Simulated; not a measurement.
# Collinear magnetic orders of NaVS2, part 2 of 2

Aim: find out whether NaVS2 carries moments, and which collinear order costs least.

Plane-wave spin-polarised DFT; first run at PBEsol with U = 3.2 eV on V d; each input names its own settings.

So far, largest site moment (μB): step 2 (start 1: ferro +) 1.62.

## 3. Start 2: antiferro q=(0,0,1/2) +−

Level of this step: PBEsol with U = 3.2 eV on V d; plane-wave spin-polarised DFT, collinear, PAW, self-consistent single point; PAW set soft_1.

Wavevectors q are in fractions of the reciprocal vectors of the first cell as typed.

Now an order with opposed moments, at the same cutoff and smearing.

To compare like with like, the orbital state of the lowest run so far is carried over.

The cell is doubled to 8 atoms to hold this order.

Input file input.yaml:

```yaml
crystal:
  lattice:
    - [1.673, 0.9659070004, 7.0066666667]
    - [-1.673, 0.9659070004, 7.0066666667]
    - [0.0, -3.8636280014, 14.0133333334]
  atoms:
    - { symbol: Na, position: [0.83, 0.83, 0.415] }
    - { symbol: Na, position: [0.83, 0.83, 0.915] }
    - { symbol: V, position: [0.0, 0.0, 0.0], spin: 2.0 }
    - { symbol: V, position: [0.0, 0.0, 0.5], spin: -2.0 }
    - { symbol: S, position: [0.61, 0.61, 0.305] }
    - { symbol: S, position: [0.61, 0.61, 0.805] }
    - { symbol: S, position: [0.4, 0.4, 0.2] }
    - { symbol: S, position: [0.4, 0.4, 0.7] }
magnetization:
  spin_polarized: true
kpoints:
  mp_grid: { grid: [10, 10, 5] }
hamiltonian:
  xc: pbesol
  hubbard:
    occupation_matrices:
      a1_more:
        matrix:
          - [0.1527, 0.0, 0.0, 0.0, 0.0]
          - [0.0, 0.6099, 0.0, 0.0, -0.277]
          - [0.0, 0.0, 0.6099, -0.277, 0.0]
          - [0.0, 0.0, -0.277, 0.7371, 0.0]
          - [0.0, -0.277, 0.0, 0.0, 0.7371]
      a1_less:
        matrix:
          - [0.0882, 0.0, 0.0, 0.0, 0.0]
          - [0.0, 0.229, 0.0, 0.0, 0.0956]
          - [0.0, 0.0, 0.229, 0.0956, 0.0]
          - [0.0, 0.0, 0.0956, 0.1455, 0.0]
          - [0.0, 0.0956, 0.0, 0.0, 0.1455]
    sites:
      - { site: 2, l: d, u_eff: 3.2, starting_ns: [{ spin: up, occupation_matrix: a1_more }, { spin: down, occupation_matrix: a1_less }] }
      - { site: 3, l: d, u_eff: 3.2, starting_ns: [{ spin: up, occupation_matrix: a1_less }, { spin: down, occupation_matrix: a1_more }] }
    projectors: ortho-atomic
  pseudopotentials: { kind: paw, paw: { folder: soft_1 }, xc_functional: pbe }
scf:
  occupations: { method: fermi_dirac, width: 0.05 }
  lower_state_search: "off"
checkpoint:
  write: ground.run
  compress: false
  write_wavefunctions: false
  write_every: 100000
```

On the command line:

```
dft run input.yaml --threads 4 --pin off --max-ram 8192MiB --backend cpu --events-out ev --progress --plain --runs-dir out
```

Numbers of over 12 decimals in the logs are rounded to 6 here.

Log:

```text
[...]
Crystal: 8 atoms, lattice volume = 135.870 Å³
Basis set: ecut = 420 eV, 2665 PW (Γ), FFT grids on a1−a2, a2, −a1−a2+a3
Bands: 44, of which v1, the nominal top of the filled ones, is band 34 counted from 1 (33 counted from 0)
Symmetry: 2 space group operations
[...]
k-points: 141 of 500 (time reversal used)
[...]
Starting moments: Σ|m| = 4 μB on 2 of 8 sites
Starting magnetic order: antiferromagnet; a translation exchanges its spin sublattices: spin-degenerate at every k-point
[...]
SCF iter   1: F=—  HF=-12264.881576 eV  |F-HF|=—  |Δ(HF+E_count)|=         —  Δρ=3.72e-2 (↑3.72e-2 ↓3.72e-2)  dr2=3.95e0  dr2_m=6.38e-1  M=0.000 μB ∫|m|=4.054 μB  β_m=0.30  ethr=3.10e-3  ⟨swp⟩=6.6  Hψ=25716  notcnv=0  defer=4
[...]
spin=Collinear: Resta preconditioning applied to the charge; magnetization (m = ρ↑ − ρ↓) channel mixes plain (no charge-response kernel on spin).
SCF iter   2: F=—  HF=-12264.412230 eV  |F-HF|=—  |Δ(HF+E_count)|=   4.69e-1  Δρ=2.56e-2 (↑2.56e-2 ↓2.56e-2)  dr2=1.78e0  dr2_m=3.22e-1  M=0.000 μB ∫|m|=4.100 μB  β_m=1.00  ethr=3.10e-3  ⟨swp⟩=2.0  Hψ=9980  notcnv=0  defer=331
[...]
SCF iter  30: F=-12264.220058 eV  HF=-12264.220058 eV  |F-HF|=4.67e-10  |Δ(HF+E_count)|=   5.16e-7  Δρ=6.32e-7 (↑6.32e-7 ↓6.32e-7)  dr2=1.25e-9  dr2_m=1.56e-10  M=0.000 μB ∫|m|=4.109 μB  ethr=5.90e-11  ⟨swp⟩=1.7  Hψ=22468  notcnv=0
SCF 1 converged in 30 iterations: F = -12264.220058 eV  dr2 = 1.25e-9
[...]
SCF converged after 30 iterations
[...]
Magnetization: 0.0000 μB (34.0000 up, 34.0000 down)
Absolute magnetization: 4.1062 μB (∫|ρ↑−ρ↓|, with the PAW one-centre terms)
[...]
Per-site moments (μB) at R_I (Å): [(-0.00611159, 1.156521), (0.00611159, 1.156521), (1.534540, 0.936175), (-1.534540, 0.936175), (0.015260, 0.936175), (-0.015260, 0.936175), (-0.010713, 0.984454), (0.010713, 0.984454)]
Free energy (F): -12264.220058 eV
[...]
Internal energy: -12264.219797 eV  (E = F + TS)
E sigma→0 (E₀):  -12264.219928 eV
Entropy (-TS):   -0.000262 eV (-0.033 meV/atom)
Fermi energy:    8.907126 eV
[...]
--- Specified on-site occupations, and those of the state reported ---
  electrons in the specified blocks: 7.3678 specified, 7.3733 found
  site 2 (l=d) ↑: largest change of an orbital's occupation 0.2750; electrons 2.8467 specified, 2.7998 found; spectral distance 0.0266
  site 3 (l=d) ↓: largest change of an orbital's occupation 0.2750; electrons 2.8467 specified, 2.7998 found; spectral distance 0.0266
[...]
Occupation matrices written to <dir>
```

It took 54 s on 4 threads of Intel Xeon Platinum 8488C (Sapphire Rapids), shared host; peak memory 1.4 GiB; 3.6 min of CPU time.

Site moment by atom:

```tsv
atom	site moment (μB)
Na1	-0.01
Na2	0.01
V3	1.53
V4	-1.53
S5	0.02
S6	-0.02
S7	-0.01
S8	0.01
```

The run ends antiferromagnetic, with moments up to 1.53 μB, 4.57 meV an atom below the first run in free energy.

## 4. Order 3, typed as ferro +

The density is converged from the given moments; the state reached depends on that start.

An open shell under U can end in several orbital states, so this order is run again from the occupation matrices of the lowest run so far.

Input file input.yaml:

```yaml
crystal:
  lattice:
    - [1.673, 0.9659070004, 7.0066666667]
    - [-1.673, 0.9659070004, 7.0066666667]
    - [0.0, -1.9318140007, 7.0066666667]
  atoms:
    - { symbol: Na, position: [0.83, 0.83, 0.83] }
    - { symbol: V, position: [0.0, 0.0, 0.0], spin: 2.0 }
    - { symbol: S, position: [0.61, 0.61, 0.61] }
    - { symbol: S, position: [0.4, 0.4, 0.4] }
magnetization:
  spin_polarized: true
kpoints:
  mp_grid: { grid: [10, 10, 10] }
hamiltonian:
  xc: pbesol
  hubbard:
    occupation_matrices:
      a1_more:
        matrix:
          - [0.2317, 0.0, -0.142, 0.2052, 0.0]
          - [0.0, 0.621, 0.0, 0.0, -0.2829]
          - [-0.142, 0.0, 0.5712, -0.2442, 0.0]
          - [0.2052, 0.0, -0.2442, 0.6549, 0.0]
          - [0.0, -0.2829, 0.0, 0.0, 0.721]
      a1_less:
        matrix:
          - [0.098, 0.0, -0.0042, -0.0118, 0.0]
          - [0.0, 0.2595, 0.0, 0.0, 0.1046]
          - [-0.0042, 0.0, 0.2335, 0.0941, 0.0]
          - [-0.0118, 0.0, 0.0941, 0.1513, 0.0]
          - [0.0, 0.1046, 0.0, 0.0, 0.1446]
    sites:
      - { site: 1, l: d, u_eff: 3.2, starting_ns: [{ spin: up, occupation_matrix: a1_more }, { spin: down, occupation_matrix: a1_less }] }
    projectors: ortho-atomic
  pseudopotentials: { kind: paw, paw: { folder: soft_1 }, xc_functional: pbe }
scf:
  occupations: { method: fermi_dirac, width: 0.05 }
  lower_state_search: "off"
checkpoint:
  write: ground.run
  compress: false
  write_wavefunctions: false
  write_every: 100000
```

Log:

```text
Warning: crystal.symmetry: narrowed to the stabiliser of the occupation matrices — unitary ops 6 → 2; lowered by the specified shell (site 1, l: d); largest admitted image defect 2.2e-16, smallest excluded 3.1e-1 — at a splitting's scale: the group the occupation matrices' own texture admits
[...]
Crystal: 4 atoms, lattice volume = 67.935 Å³
[...]
Free energy (F): -6132.091769 eV
[...]
Internal energy: -6132.091564 eV  (E = F + TS)
E sigma→0 (E₀):  -6132.091666 eV
Entropy (-TS):   -0.000205 eV (-0.051 meV/atom)
Fermi energy:    8.942537 eV
[...]
--- Specified on-site occupations, and those of the state reported ---
  electrons in the specified blocks: 3.6867 specified, 3.6838 found
[...]
Occupation matrices written to <dir>
[key lines of the parts left out:]
SCF converged after 27 iterations
Magnetization: 2.0000 μB (18.0000 up, 16.0000 down)
```

The job ended after 44 s (4 threads; peak memory 1.2 GiB).

Site moment by atom:

```tsv
atom	site moment (μB)
Na1	0.01
V2	1.62
S3	-0.02
S4	-0.01
```

The run ends ferromagnetic, with moments up to 1.62 μB.

It ends on the same state as the earlier run of this order.

## 5. The states side by side

Lowest of the starts tried; no proof of the ground state. Ranking, by row:

```tsv
typed order	final state	order kept	energy over the lowest (meV an atom)	energy (meV a magnetic atom)	largest moment (μB)	net moment (μB a cell)	atoms
antiferro q=(0,0,1/2) +-	antiferromagnetic	yes	0	0	1.535	0	8
ferro +	ferromagnetic	yes	4.565	18.26	1.617	2	4
```

## 6. What came out

```
lowest state found                : antiferromagnetic (typed antiferro q=(0,0,1/2) +−)
largest site moment in that state : 1.53 μB
net moment a cell in that state   : 0 μB
next state                        : ferromagnetic, 18.3 meV a magnetic atom higher
```

Of the runs that finished, the antiferromagnetic state from the start «antiferro q=(0,0,1/2) +−» lies lowest, with moments up to 1.53 μB, 18 meV a magnetic atom below the next, a ferromagnetic state. The moments on V change by no more than 6 % between the orders, so they keep their size. A coupling run on the lowest state with moments reads a negative rotation (-1.4 meV a cell at q = (0.00, 0.10, 0.20) of its cell, a point of a coarse mesh), so another order, collinear or not, may lie lower; for orders in the ranking the self-consistent energies outweigh this reading.

Caveats: Only 2 distinct end states were reached, which is no proof of the ground state: further patterns and wavevectors are not in the ranking. The cell is a database entry; whether it is the phase that this substance takes at low temperature was not checked, so the results belong to this structure alone. The program's own search for lower states was off in the run that this rests on.

[Logs and program files are shortened in this print: banners, set-up blocks, solver, clock and traceback lines can be left out without a mark of their own.]

[Logs are printed without paths, hosts, clocks, repeated set-up lines and the standing remarks that a program may print on its own settings, such as how far it seeks lower states.]

[Hosts, paths, dates, database ids (printed as entryN), source tags and the programs' standing remarks are cut or masked in the printed files.]

[Where a cell is said to come from a database of computed structures, the database is the Materials Project.]
